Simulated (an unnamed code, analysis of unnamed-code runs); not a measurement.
# Formation energy and levels of the antisite Li_Zn in Li2ZnCl4 (Fd-3m)

Aim: at which Fermi levels does Li_Zn in Li2ZnCl4 (Fd-3m) change its charge? The model is a cell of 56 host atoms with 1 Zn taken out and 1 Li put in.

Calculated with the unnamed code; place-levels on PBEsol runs: charge-transition levels and formation energies with image-charge correction and potential alignment at the atomic sites; PAW set soft_1.

## (1) The starting structure

The cell holds 56 atoms: 17 Li, 7 Zn and 32 Cl. Cell: a = 10.232 Å, b = 10.232 Å, c = 10.232 Å, α = 90.0°, β = 90.0°, γ = 90.0°. It derives from Li2ZnCl4 (space group Fd-3m). Nearest the centre at fractional (0.250, 0.250, 0.250): Li21 at 0.00 Å, Cl33 at 2.28 Å, Cl49 at 2.28 Å, Cl25 at 2.28 Å, Cl53 at 2.28 Å, Li11 at 4.24 Å, Li6 at 4.24 Å, Li15 at 4.24 Å.

Known beforehand: the electronic dielectric constant, 3.24, and the static one, 8.04, from a response run on this crystal (DFPT, PBEsol) at that run's own cell.

The cell's shortest repeat is 10.2 Å.

## (2) The runs of each charge state

A transition level is the Fermi level at which two charge states cost the same, so each charge needs its own total energy, at its own relaxed structure.

Random displacements of about 0.05 Å break the site symmetry at the start, so that the relaxation can reach a distorted minimum if there is one. Forces are taken at the zone centre alone. The cell holds 1 electron more than the neutral one, with a uniform background that keeps it neutral on the whole.

The sampling was tested on the host first: at the k-points planned (1x1x1 Gamma-centred) its energy lies 0.006 eV an atom from the dense-mesh value, under the bound of 0.02 eV set for this test; that bounds the host's error, not the defect's.

One state's input; the others differ in charge, spin, start and seed, and in occupations where the table says so.

Contents of qm1.relax_smeared/input.yaml:

```yaml
crystal:
  lattice:
    - [10.23227833, 0.0, 0.0]
    - [0.0, 10.23227833, 0.0]
    - [0.0, 0.0, 10.23227833]
  atoms:
    - { symbol: Li, position: [0.375, 0.375, 0.625] }
    - { symbol: Li, position: [0.375, 0.875, 0.125] }
    - { symbol: Li, position: [0.875, 0.375, 0.125] }
[... 1 atom line left out ...]
    - { symbol: Li, position: [0.375, 0.125, 0.875] }
    - { symbol: Li, position: [0.375, 0.625, 0.375] }
    - { symbol: Li, position: [0.875, 0.125, 0.375] }
[... 1 atom line left out ...]
    - { symbol: Li, position: [0.125, 0.125, 0.625] }
    - { symbol: Li, position: [0.125, 0.625, 0.125] }
    - { symbol: Li, position: [0.625, 0.125, 0.125] }
[... 1 atom line left out ...]
    - { symbol: Li, position: [0.125, 0.375, 0.875] }
    - { symbol: Li, position: [0.125, 0.875, 0.375] }
    - { symbol: Li, position: [0.625, 0.375, 0.375] }
[... 5 atom lines left out ...]
    - { symbol: Li, position: [0.25, 0.25, 0.25] }
[... 3 atom lines left out ...]
    - { symbol: Cl, position: [0.37837204, 0.12162796, 0.12162796] }
[... 7 atom lines left out ...]
    - { symbol: Cl, position: [0.37837204, 0.37837204, 0.37837204] }
[... 3 atom lines left out ...]
    - { symbol: Cl, position: [0.37162796, 0.12837204, 0.62837204] }
[... 5 atom lines left out ...]
    - { symbol: Cl, position: [0.62837204, 0.37162796, 0.12837204] }
[... 1 atom line left out ...]
    - { symbol: Cl, position: [0.12837204, 0.12837204, 0.87162796] }
[... 3 atom lines left out ...]
    - { symbol: Cl, position: [0.12162796, 0.37837204, 0.12162796] }
[... 3 atom lines left out ...]
    - { symbol: Cl, position: [0.12162796, 0.12162796, 0.37837204] }
[... 2 atom lines left out ...]
    - { symbol: Cl, position: [0.62162796, 0.62162796, 0.37837204] }
  host:
    repeats: [1, 1, 1]
    atoms:
      - { symbol: Li, position: [0.375, 0.375, 0.625] }
      - { symbol: Li, position: [0.375, 0.875, 0.125] }
      # ... 54 more atoms of the perfect host
total_charge: -1
basis:
  ecutwfc: 420
  xc_grid: 2
hamiltonian:
  xc: pbesol
  pseudopotentials: { kind: paw, paw: { folder: soft_1 }, xc_functional: pbe }
kpoints:
  mp_grid: { grid: [1, 1, 1] }
scf:
  occupations: { method: fermi_dirac, width: 0.01 }
  max_iter: 100
output:
  forces: true
  charged_corrections:
    epsilon: 3.24
    static_epsilon: 8.04
    defect_position: [0.25, 0.25, 0.25]
relax:
  f_tol: 0.01
  max_steps: 80
  random_displacement: { amplitude: 0.05, seed: 6397 }
checkpoint:
  write: "../qm1.relax_smeared.run"
  compress: false
  write_wavefunctions: true
  write_every: 100000
```

Launch:

```bash
dft run input.yaml --threads 4 --pin off --max-ram 7536MiB --backend cpu --events-out ev --progress --plain --runs-dir out
```

The run of this state that the levels use, under PBEsol:

Contents of qm1.point/input.yaml:

```yaml
crystal:
  checkpoint: "../qm1.relax_smeared.run"
  host: checkpoint
total_charge: -1
basis:
  ecutwfc: 420
  xc_grid: 2
hamiltonian:
  xc: pbesol
  pseudopotentials: { kind: paw, paw: { folder: soft_1 }, xc_functional: pbe }
kpoints:
  mp_grid: { grid: [1, 1, 1] }
scf:
  occupations: { method: fermi_dirac, width: 0.01 }
  max_iter: 100
output:
  forces: true
  eigenvalues: true
  charged_corrections:
    epsilon: 3.24
    static_epsilon: 8.04
    defect_position: [0.25, 0.25, 0.25]
  eigenstates: { localisation: true }
  populations: true
  band_densities: [{ bands: [v1, v1] }, { bands: [c1, c1] }]
  write_density: true
  write_potential: true
  volumetric_format: npy
checkpoint:
  read: "../qm1.relax_smeared.run"
  write: "../qm1.point.run"
  compress: false
  write_wavefunctions: false
  write_every: 100000
```

Relaxations under PBEsol at the zone centre alone; times on 4 threads of Arm Neoverse V2, shared host:

```
charge  moment (μB)  occupations    outcome  steps  largest displacement against the far atoms (Å)  time
    −1            0  fermi-dirac  converged      4                                            0.09  23 s
     0            1  fermi-dirac  converged      4                                            0.09  54 s
```

Single points under PBEsol at the zone centre alone; times on 4 threads of Arm Neoverse V2, shared host:

```
charge  moment (μB)  occupations    outcome  time
    −1            0  fermi-dirac  converged   5 s
     0            1  fermi-dirac  converged  16 s
```

Distances (Å) from Li21 to the nearest atoms after relaxation with PBEsol:

```
charge  moment (μB)       1.       2.       3.       4.       5.       6.
    −1            0  Cl 2.36  Cl 2.36  Cl 2.36  Cl 2.36  Li 4.15  Li 4.15
     0            1  Cl 2.36  Cl 2.36  Cl 2.36  Cl 2.37  Li 4.17  Li 4.17
```

## (3) place-levels, PBEsol

A charged cell interacts with its images and the background, and its potential has another zero than the host's. place-levels removes the first by a point-charge model, screened by the static dielectric constant since the ions have relaxed around the charge, and the second by comparing potentials at atoms far from the defect.

The host is a run of the defect-free crystal in the same cutoffs, grids and k-points, so that basis and sampling errors cancel in part in the differences. Its band edges come from a run of the primitive cell that searches the zone for them. Chemical potentials are energies per atom of Zn (hcp) and Li (bcc), run with the same functional and cutoff.

Contents of levels.point.yaml:

```yaml
host:
  run: host.point.run
  levels_from: { run: edges.point.run }
states: [qm1.point.run, q0_M1.point.run]
geometry_from:
  qm1.point.run: qm1.relax_smeared.run
  q0_M1.point.run: q0_M1.relax_smeared.run
  host.point.run: host.relax.run
chemical_potentials:
  Zn:
    energy: -3280.905506
    dataset: "<sha256 of the dataset>"
  Li:
    energy: -202.997011
    dataset: <sha256 of the dataset>
epsilon: 3.24
static_epsilon: 8.04
vertical:
  - { from: qm1.point.run, to: qm1.point_neutral.run }
```

Launch:

```bash
dft place-levels levels.point.yaml -- --threads 4 --pin off --max-ram 7536MiB
```

Numbers of over 12 decimals in the logs are rounded to 6 here.

What it wrote:

```text
[... repeated set-up lines and file paths are left out, and long positions are rounded to six places ...]
(0/-1) 0.270 eV above the valence edge, 3.923 eV under the conduction edge
formation energy of charge 0: +0.780 eV with the Fermi level at the valence edge
formation energy of charge -1: +1.049 eV with the Fermi level at the valence edge
vertical -1 to 0: no energy, since no alignment is typed
  the change from vertical[0].from (qm1.point.run) to vertical[0].to (qm1.point_neutral.run): by its potential at epsilon 3.24 it stands at 0.249 0.250 0.250, with an rms radius of about 6.5 Å (3.7 3.7 3.7 Å across the planes of the cell's vectors); [...]
  edges by pbesol of host.levels_from (edges.point.run), its mesh sampled to repeats of 36.18 Å (the valence edge -0.009 eV and the conduction edge -0.003 eV from those of the host's own run), gap 4.193 eV; the host is sampled to repeats of 10.23 Å
  the defect's cells are sampled to repeats of 10.23 Å, like sampling
  charge 0: +0.000 eV for its dipole among its images, +0.000 omitted
  states[1] (q0_M1.point.run): levels filled in part (TS 0.019 eV): its energy is of no whole electron's
  charge -1: -60445.2577 eV with its correction of +0.363 eV, at epsilon 8.04, aligned at sites: -0.1149 eV, mean over 23 atomic sites at or beyond 5.12 Å from the defect at [0.2500, 0.2500, 0.2500], with -0.000000 for the charge's moments and without [...]
  of states[1] (q0_M1.point.run): its only k-point is the zone centre, where a defect's energies can be off by tenths of an eV or more: see "From the zone centre to a mesh" in the quickstart
  of states[0] (qm1.point.run): it parts from the run at its places by a charge that spreads by about 3.7 Å along one vector (1.8 Å or more is wide), by its potential at epsilon 3.24, taken for that of held ions (one typed too small widens it), where the cell [...]
  of vertical[0].from (qm1.point.run): its only k-point is the zone centre, where a defect's energies can be off by tenths of an eV or more: see "From the zone centre to a mesh" in the quickstart; [...]
  vertical[0].to (qm1.point_neutral.run): levels filled in part (TS 0.019 eV): its energy is of no whole electron's
  of vertical[0].to (qm1.point_neutral.run): its only k-point is the zone centre, where a defect's energies can be off by tenths of an eV or more: see "From the zone centre to a mesh" in the quickstart
```

It took 0.19 s on 4 threads of Arm Neoverse V2, shared host.

Levels between the charges placed, in eV above the valence top:

```
        gap (eV)  (0/−1)
PBEsol      4.19    0.27
```

Corrections by state:

```
charge  moment (μB)  image terms and alignment (eV)  band filling (eV)  ε used  over the lowest of its charge, as the program ranks them, band filling apart (eV)
     0          1.0                           0.000                  -       -                                                                              0.000
    −1          0.0                           0.363                  -    8.04                                                                              0.000
```

The charged structures listed were also run neutral, and place-levels reads from each pair, by the potential or the spins, how wide the charge is by which they differ; that can be the carrier of either run.

```
charge  rms radius (Å)  spread where it is widest against the cell (Å)  wide from (Å)  reading
    −1             6.5                                            3.73           1.77     wide
```

The neutral runs of these pairs need not share the spin of the lowest neutral state, and very wide values only mean spread over the cell.

From the program's caveats on the states, each cut to its opening words:

- charge 0 (1 μB), −1: its only k-point is the zone centre, where a defect's energies can be off by tenths of an eV or more
- charge −1: it parts from the run at its places by a charge that spreads by about 3.7 Å along one vector (1.8 Å or more is wide), by its potential at epsilon 3.24, taken [...]

Chemical potentials of the elements' reference phases, run alike. Formation energies (elemental references), with the Fermi level at the valence top and at the conduction bottom (gap 4.19 eV):

```
charge  at valence top (eV)  at conduction bottom (eV)  correction included (eV)
     0                 0.78                       0.78                      0.00
    −1                 1.05                      -3.14                      0.36
```

```
Fermi level (eV)  lowest formation energy (eV)
            0.00                          0.78
            0.38                          0.67
            0.76                          0.29
            1.14                         -0.09
            1.52                         -0.47
            1.90                         -0.85
            2.29                         -1.24
            2.67                         -1.62
            3.05                         -2.00
            3.43                         -2.38
            3.81                         -2.76
            4.19                         -3.14
```

## (4) What came out

```
gap of the host                                                             : 4.19 eV (PBEsol)
level (0/minus 1)                                                           : 0.27 eV above the valence top
lowest of the charges placed, just above the valence top (0.02 eV)          : 0
lowest of the charges placed, just below the conduction bottom (0.02 eV)    : −1
lowest formation energy at mid-gap of the charges run, elemental references : -1.05 eV
```

**Reading.** Of the charges placed (−1 and 0), the lowest changes at 0.27 eV (0/−1) above the valence top, in a gap of 4.19 eV. (0/−1) lies nearer to a band edge than the share of the finite-size correction in it (0.36 eV), and that correction holds for a localised charge alone. Charges above 0 and below −1 were not placed, so these runs say nothing of levels that involve them. States placed: 0 at 1 μB; −1 at 0 μB. Other spin states or structures, where not listed, weren't placed. What this leaves open: sampling at the zone centre alone can move energies of charged and open-shell states by tenths of an eV or more in cells of this size; PBEsol makes the gap too small and tends to spread out bound carriers; where a gas molecule sets a chemical potential or the host's formation energy, its binding is uncorrected.

[Logs are printed without paths, hosts, clocks, repeated set-up lines and the standing remarks that a program may print on its own settings, such as how far it seeks lower states.]

[Hosts, paths, dates, database ids (printed as entryN), source tags and the programs' standing remarks are cut or masked in the printed files.]

[Where a table of states has a column of steps, it counts the stored structures, which are thinned; the runs took as many ionic steps or more.]

[A defect's name tells the site on which it was built; relaxed atoms can leave that site.]

[For some hosts the program warned that the k-mesh of the response run may be too coarse for force constants and the static dielectric constant; such warnings are not shown here.]
